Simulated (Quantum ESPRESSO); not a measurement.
## EuAl2Si2: parallel and opposed starts

Wanted: the moments of EuAl2Si2 and the energy of each order that was tried.

Program: Quantum ESPRESSO 7.5. Level of theory: PBE with U = 6 eV on Eu f (atomic projectors); plane waves with SSSP 1.3 efficiency PBE potentials, no spin-orbit coupling. Results are calculated unless marked as measured.

## Step 1: Set-up

The structure is trigonal, space group P-3m1 (No. 164). The conventional cell has a = 4.181 Å, b = 4.181 Å, c = 7.259 Å, α = 90.00°, β = 90.00°, γ = 120.00°. Nearest to Eu lie 6 Si at 3.07 Å. Nearest to Al lie 4 Si at 2.54 to 2.67 Å. Nearest to Si lie 4 Al at 2.54 to 2.67 Å and 3 Eu at 3.07 Å. Farther neighbours are not listed.

The cell comes from the Crystallography Open Database.

## Step 2: Start 1: ferro +

The signs are those of the starting moments on the seeded atoms, the atoms that are given a moment.

The input, pw.in:

```
&CONTROL
  calculation = 'scf'
  prefix = 'pwscf'
  outdir = './tmp'
  pseudo_dir = './pseudo'
  disk_io = 'nowf'
/
&SYSTEM
  ibrav = 0
  celldm(1) = 8
  nat = 5
  ntyp = 3
  ecutwfc = 50
  ecutrho = 400
  nbnd = 28
  occupations = 'smearing'
  smearing = 'fd'
  degauss = 0.00367493
  nspin = 2
  starting_magnetization(1) = 0.4118
  starting_magnetization(2) = 0
  starting_magnetization(3) = 0
/
&ELECTRONS
  conv_thr = 1d-08
  electron_maxstep = 150
  mixing_beta = 0.3
/
ATOMIC_SPECIES
Eu    151.9640 Eu.paw.z_17.atompaw.wentzcovitch.v1.2.upf
Al     26.9815 Al.pbe-n-kjpaw_psl.1.0.0.UPF
Si     28.0850 Si.pbe-n-rrkjus_psl.1.0.0.UPF
CELL_PARAMETERS alat
   0.9876181158825    0.0000000000000    0.0000000000000
  -0.4938090579413    0.8553023775866    0.0000000000000
   0.0000000000000    0.0000000000000    1.7146902423323
ATOMIC_POSITIONS crystal
Eu      0.0000000000    0.0000000000    0.0000000000
Al      0.3333333333    0.6666666667    0.6298000000
Al      0.6666666667    0.3333333333    0.3702000000
Si      0.3333333333    0.6666666667    0.2617000000
Si      0.6666666667    0.3333333333    0.7383000000
K_POINTS automatic
8 8 4 0 0 0
HUBBARD {atomic}
U Eu-4f 6.0000
```

Launch:

```console
> OMP_NUM_THREADS=1 mpirun -n 4 pw.x -nk 4 -in pw.in > pw.out
```

What it wrote:

```text
Program PWSCF v.7.5 starts

     file Eu.paw.z_17.atompaw.wentzcovitch.v1.2.upf: wavefunction(s)  6S 0P 5D 0D 4F 0F renormalized
     file Al.pbe-n-kjpaw_psl.1.0.0.UPF: wavefunction(s)  3S 3P renormalized
     Message from routine setup:
     using ibrav=0 with symmetry is DISCOURAGED, use correct ibrav instead

     K-points division:     npool     =       4
     Subspace diagonalization in iterative solution of the eigenvalue problem:

     G-vector sticks info
     --------------------
     sticks:   dense  smooth     PW     G-vecs:    dense   smooth      PW
     Sum        1723     859    253               100269    35431    5529

     Using Slab Decomposition

     bravais-lattice index     =            0
     lattice parameter (alat)  =       8.0000  a.u.
     unit-cell volume          =     741.5909 (a.u.)^3
     number of atoms/cell      =            5
     number of atomic types    =            3
     number of electrons       =        31.00
     number of Kohn-Sham states=           28
     kinetic-energy cutoff     =      50.0000  Ry
     charge density cutoff     =     400.0000  Ry
     scf convergence threshold =      1.0E-08
     mixing beta               =       0.3000
     number of iterations used =            8  plain     mixing
     Exchange-correlation= PBE
                           (   1   4   3   4   0   0   0)
     Hubbard projectors: atomic
     Hubbard parameters of DFT+U (Dudarev formulation) in eV:
     U(Eu-4f) =  6.0000

     Internal variables: lda_plus_u =T, lda_plus_u_kind = 0

     Internal variables: orbital_resolved =F, hub_pot_fix =F, apply_U = F

     celldm(1)=   8.000000  celldm(2)=   0.000000  celldm(3)=   0.000000
     celldm(4)=   0.000000  celldm(5)=   0.000000  celldm(6)=   0.000000

     crystal axes: (cart. coord. in units of alat)
               a(1) = (   0.987618   0.000000   0.000000 )
               a(2) = (  -0.493809   0.855302   0.000000 )
               a(3) = (   0.000000   0.000000   1.714690 )

     reciprocal axes: (cart. coord. in units 2 pi/alat)
               b(1) = (  1.012537  0.584589 -0.000000 )
               b(2) = (  0.000000  1.169177  0.000000 )
               b(3) = (  0.000000 -0.000000  0.583196 )

     PseudoPot. # 1 for Eu read from file:
     Eu.paw.z_17.atompaw.wentzcovitch.v1.2.upf
     Pseudo is Projector augmented-wave + core cor, Zval = 17.0
     Generated using ATOMPAW code
     Shape of augmentation charge: BESSEL
     Using radial grid of 1109 points,  8 beta functions with:
                l(1) =   0
                l(2) =   0
                l(3) =   1
                l(4) =   1
                l(5) =   2
                l(6) =   2
                l(7) =   3
                l(8) =   3
     Q(r) pseudized with 0 coefficients

     PseudoPot. # 2 for Al read from file:
     Al.pbe-n-kjpaw_psl.1.0.0.UPF
     Pseudo is Projector augmented-wave + core cor, Zval =  3.0
     Generated using "atomic" code by A. Dal Corso  v.5.1
     Shape of augmentation charge: PSQ
     Using radial grid of 1135 points,  6 beta functions with:
                l(1) =   0
                l(2) =   0
                l(3) =   1
                l(4) =   1
                l(5) =   2
                l(6) =   2
     Q(r) pseudized with 0 coefficients

     PseudoPot. # 3 for Si read from file:
     Si.pbe-n-rrkjus_psl.1.0.0.UPF
     Pseudo is Ultrasoft + core correction, Zval =  4.0
     Generated using "atomic" code by A. Dal Corso  v.5.1
     Using radial grid of 1141 points,  6 beta functions with:
                l(1) =   0
                l(2) =   0
                l(3) =   1
                l(4) =   1
                l(5) =   2
                l(6) =   2
     Q(r) pseudized with 0 coefficients

     atomic species   valence    mass     pseudopotential
     Eu               17.00   151.96400     Eu( 1.00)
     Al                3.00    26.98150     Al( 1.00)
     Si                4.00    28.08500     Si( 1.00)

     Starting magnetic structure
     atomic species   magnetization
     Eu              0.412
     Al              0.000
     Si              0.000

     12 Sym. Ops., with inversion, found

   Cartesian axes

     site n.     atom                  positions (alat units)
         1        Eu     tau(   1) = (   0.0000000   0.0000000   0.0000000  )
         2        Al     tau(   2) = (  -0.0000000   0.5702016   1.0799119  )
         3        Al     tau(   3) = (   0.4938091   0.2851008   0.6347783  )
         4        Si     tau(   4) = (  -0.0000000   0.5702016   0.4487344  )
         5        Si     tau(   5) = (   0.4938091   0.2851008   1.2659558  )

     number of k points=    35  Fermi-Dirac smearing, width (Ry)=  0.0037
                       cart. coord. in units 2pi/alat
        k(    1) = (   0.0000000   0.0000000   0.0000000), wk =   0.0039062
        k(    2) = (   0.0000000   0.0000000   0.1457989), wk =   0.0078125
        k(    3) = (   0.0000000   0.0000000  -0.2915979), wk =   0.0039062
        k(    4) = (   0.0000000   0.1461471   0.0000000), wk =   0.0234375
        k(    5) = (   0.0000000   0.1461471   0.1457989), wk =   0.0234375
        [... 30 further k-points ...]

     Dense  grid:   100269 G-vectors     FFT dimensions: (  54,  54,  90)

     Smooth grid:    35431 G-vectors     FFT dimensions: (  36,  36,  64)

     Generating pointlists ...
     new r_m :   0.2993 (alat units)  2.3945 (a.u.) for type    1
     new r_m :   0.2474 (alat units)  1.9793 (a.u.) for type    2
     new r_m :   0.2474 (alat units)  1.9793 (a.u.) for type    3

     Initial potential from superposition of free atoms

     starting charge      30.9896, renormalised to      31.0000

     STARTING HUBBARD OCCUPATIONS:

     =================== HUBBARD OCCUPATIONS ===================
     ------------------------ ATOM    1 ------------------------
     Tr[ns(  1)] (up, down, total) =   6.00000  0.00000  6.00000
     Atomic magnetic moment for atom   1 =   6.00000
     [... lines left out ...]
     Number of occupied Hubbard levels =    6.0000

     Atomic wfc used for Hubbard projectors are NOT orthogonalized

     Starting wfcs are   48 randomized atomic wfcs
     Checking if some PAW data can be deallocated...

     Self-consistent Calculation

     iteration #  1     ecut=    50.00 Ry     beta= 0.30
     Davidson diagonalization with overlap
     ethr =  1.00E-02,  avg # of iterations =  3.9

     =================== HUBBARD OCCUPATIONS ===================
     ------------------------ ATOM    1 ------------------------
     Tr[ns(  1)] (up, down, total) =   6.99920  0.02121  7.02041
     Atomic magnetic moment for atom   1 =   6.97799
     [... lines left out ...]
     Number of occupied Hubbard levels =    7.0204

     total energy              =    -744.25412755 Ry
     estimated scf accuracy    <       0.69368940 Ry

     total magnetization       =     7.17 Bohr mag/cell
     absolute magnetization    =     7.61 Bohr mag/cell

     iteration #  2     ecut=    50.00 Ry     beta= 0.30
     Davidson diagonalization with overlap
     ethr =  2.24E-03,  avg # of iterations =  2.5

     total energy              =    -744.40672878 Ry
     estimated scf accuracy    <       0.18312246 Ry

     total magnetization       =     7.05 Bohr mag/cell
     absolute magnetization    =     7.33 Bohr mag/cell

     iteration #  3     ecut=    50.00 Ry     beta= 0.30
     Davidson diagonalization with overlap
     ethr =  5.91E-04,  avg # of iterations =  6.7

     total energy              =    -744.45867325 Ry
     estimated scf accuracy    <       0.05576671 Ry

     total magnetization       =     7.07 Bohr mag/cell
     absolute magnetization    =     7.38 Bohr mag/cell

     [... further iterations left out ...]

     iteration # 11     ecut=    50.00 Ry     beta= 0.30
     Davidson diagonalization with overlap
     ethr =  2.32E-08,  avg # of iterations =  2.1

     total energy              =    -744.47712348 Ry
     estimated scf accuracy    <       0.00000006 Ry

     total magnetization       =     7.01 Bohr mag/cell
     absolute magnetization    =     7.24 Bohr mag/cell

     iteration # 12     ecut=    50.00 Ry     beta= 0.30
     Davidson diagonalization with overlap
     ethr =  1.83E-10,  avg # of iterations =  4.9

     total energy              =    -744.47712359 Ry
     estimated scf accuracy    <       0.00000004 Ry

     total magnetization       =     7.01 Bohr mag/cell
     absolute magnetization    =     7.24 Bohr mag/cell

     iteration # 13     ecut=    50.00 Ry     beta= 0.30
     Davidson diagonalization with overlap
     ethr =  1.40E-10,  avg # of iterations =  2.6

     total energy              =    -744.47712359 Ry
     estimated scf accuracy    <       0.00000016 Ry

     total magnetization       =     7.01 Bohr mag/cell
     absolute magnetization    =     7.24 Bohr mag/cell

     iteration # 14     ecut=    50.00 Ry     beta= 0.30
     Davidson diagonalization with overlap
     ethr =  1.40E-10,  avg # of iterations =  2.6

     Magnetic moment per site  (integrated on atomic sphere of radius R)
     atom   1 (R=0.299)  charge= 14.8778  magn=  6.8535
     atom   2 (R=0.247)  charge=  1.1504  magn= -0.0072
     atom   3 (R=0.247)  charge=  1.1504  magn= -0.0072
     atom   4 (R=0.247)  charge=  2.2002  magn= -0.0308
     atom   5 (R=0.247)  charge=  2.2002  magn= -0.0308

     End of self-consistent calculation

     =================== HUBBARD OCCUPATIONS ===================
     ------------------------ ATOM    1 ------------------------
     Tr[ns(  1)] (up, down, total) =   6.90023  0.01199  6.91222
     Atomic magnetic moment for atom   1 =   6.88824
     [... lines left out ...]
     Number of occupied Hubbard levels =    6.9122

     [... lines left out ...]
     the Fermi energy is     7.9452 ev

!    total energy              =    -744.47712363 Ry
     estimated scf accuracy    <          6.5E-10 Ry
     smearing contrib. (-TS)   =      -0.00059716 Ry
     internal energy E=F+TS    =    -744.47652647 Ry

     The total energy is F=E-TS. E is the sum of the following terms:
     one-electron contribution =    -124.36476001 Ry
     hartree contribution      =      80.88236200 Ry
     xc contribution           =     -38.82475351 Ry
     ewald contribution        =    -136.08115453 Ry
     Hubbard energy            =       0.02429870 Ry
     one-center paw contrib.   =    -526.11251912 Ry

     total magnetization       =     7.01 Bohr mag/cell
     absolute magnetization    =     7.24 Bohr mag/cell

     convergence has been achieved in  14 iterations

=------------------------------------------------------------------------------=
   JOB DONE.
=------------------------------------------------------------------------------=
```

The job ended after 94 s (4 MPI ranks of Arm Neoverse V2, shared host; peak memory 1.5 GiB; 6.3 min of CPU time).

Spin moment in the atom's sphere by atom:

| atom | spin moment in the atom's sphere (μB) |
| --- | --- |
| Eu1 | 6.85 |
| Al2 | -0.01 |
| Al3 | -0.01 |
| Si4 | -0.03 |
| Si5 | -0.03 |

Numbers from this step:

| Quantity | Value |
| --- | --- |
| smearing term TS | 0.008125 eV |
| magnetization | 7.01 μB |
| absolute magnetization | 7.241 μB |
| final state | ferromagnetic |

Spin density in the ac plane at fractional y = 0.333, with atoms of Al and Si within 0.2 Å of it.

Values in units of 1e-2 e/Å³, 24 rows by 14 columns, each cell a mean:
```
 2.1  3.1  3.6  3.2  2.2  1.4  0.9  0.6  0.4  0.3  0.4  0.5  0.8  1.3
 1.5  2.1  2.5  2.2  1.6  1.1  0.6  0.3  0.1  0.0  0.0  0.3  0.6  1.0
 1.0  1.3  1.5  1.4  1.1  0.7  0.3 -0.1 -0.5 -0.6 -0.5 -0.2  0.2  0.6
 0.6  0.8  0.9  0.8  0.6  0.3 -0.1 -0.6 -1.0 -1.1 -1.0 -0.7 -0.2  0.3
 0.3  0.5  0.6  0.5  0.4  0.1 -0.3 -0.7 -0.7 -0.7 -0.7 -0.7 -0.4  0.0
 0.1  0.3  0.4  0.3  0.2 -0.1 -0.5 -0.5 -0.6 -1.2 -0.7 -0.5 -0.5 -0.2
 0.0  0.2  0.2  0.2  0.0 -0.3 -0.5 -0.5 -0.4 -1.0 -0.6 -0.4 -0.6 -0.3
-0.1  0.1  0.2  0.1 -0.1 -0.3 -0.5 -0.5 -0.2 -0.1 -0.1 -0.4 -0.5 -0.3
-0.1  0.0  0.1  0.1 -0.1 -0.2 -0.4 -0.3 -0.2 -0.1 -0.2 -0.3 -0.4 -0.3
-0.1  0.0  0.1  0.0  0.0 -0.2 -0.2 -0.2 -0.1 -0.1 -0.1 -0.2 -0.2 -0.2
 0.0  0.0  0.1  0.0  0.0 -0.1 -0.1 -0.1  0.0  0.0  0.0 -0.1 -0.1 -0.1
 0.0  0.0  0.0  0.0  0.0  0.0  0.0  0.0  0.1  0.1  0.1  0.0  0.0  0.0
 0.0  0.0  0.0  0.0  0.0  0.0  0.0  0.1  0.1  0.1  0.1  0.1  0.0  0.0
-0.1  0.0  0.0  0.0 -0.1 -0.1  0.0  0.0  0.0  0.0  0.0  0.0  0.0 -0.1
-0.1  0.0  0.0  0.0 -0.1 -0.2 -0.2 -0.1 -0.1 -0.2 -0.1 -0.1 -0.2 -0.2
-0.1  0.0  0.0  0.0 -0.1 -0.2 -0.3 -0.2 -0.1 -0.3 -0.2 -0.2 -0.3 -0.2
-0.1  0.1  0.1  0.1 -0.1 -0.2 -0.3 -0.2 -0.1  0.0 -0.1 -0.2 -0.3 -0.2
 0.0  0.2  0.3  0.2  0.0 -0.1 -0.1 -0.1  0.0  0.0  0.0 -0.1 -0.1 -0.1
 0.2  0.3  0.4  0.4  0.2  0.1  0.1  0.1  0.1  0.2  0.1  0.1  0.1  0.1
 0.4  0.6  0.7  0.6  0.5  0.3  0.3  0.3  0.3  0.3  0.3  0.3  0.3  0.3
 0.8  1.0  1.2  1.1  0.8  0.6  0.5  0.4  0.4  0.4  0.4  0.4  0.5  0.6
 1.3  1.8  2.0  1.8  1.4  1.0  0.7  0.6  0.5  0.5  0.5  0.6  0.7  0.9
 1.8  2.7  3.2  2.8  2.0  1.3  0.9  0.7  0.6  0.6  0.6  0.7  0.9  1.2
 2.2  3.4  4.0  3.5  2.4  1.5  1.0  0.7  0.6  0.5  0.5  0.7  0.9  1.4
```
Columns run along a (4.2 Å), rows up along c (7.3 Å). Atoms in or near the plane, at fractional coordinates: Al at (0.67, 0.37), Si at (0.67, 0.74).

Valence density in the ac plane at fractional y = 0.333, with atoms of Al and Si within 0.2 Å of it. It is the smooth field of the valence electrons, not physical close to the nuclei.

Ten even steps from '_' (0.05 e/Å³) to '@' (0.66 e/Å³), each cell a mean:
```
..::--::..__________________
..................::::......
..______....::----==----::..
..______..::--==++++++==--::
....____..::==++------++==--
::......::--++====@@++--++--
::......::--++====@@++--++==
::......::--==++--::--++++--
::........::--==++++++++==::
....__......::--======--::::
..______....::::------::::..
__________....::------::....
__________....::::..::::....
....__..........__..__..::..
..........::::....++::__::::
::::..::::::::....==::..::::
::::::::::::--::..____::--::
::::::::::::::::......::::::
::::::::::::..............::
..::::::......__________....
....::....__________________
....::::..__________________
..::--::..__________________
..::----..__________________
```
Columns run along a (4.2 Å), rows up along c (7.3 Å). Atoms in or near the plane, at fractional coordinates: Al at (0.67, 0.37), Si at (0.67, 0.74).

(Continued in part 2 of 2.)

[Logs and program files are shortened in this print: banners, set-up blocks, solver, clock and traceback lines can be left out without a mark of their own.]

[Logs are printed without paths, hosts, clocks, repeated set-up lines and the standing remarks that a program may print on its own settings, such as how far it seeks lower states.]

[Hosts, paths, dates, database ids (printed as entryN), source tags and the programs' standing remarks are cut or masked in the printed files.]

[Where a cell is said to come from a database of computed structures, the database is the Materials Project.]
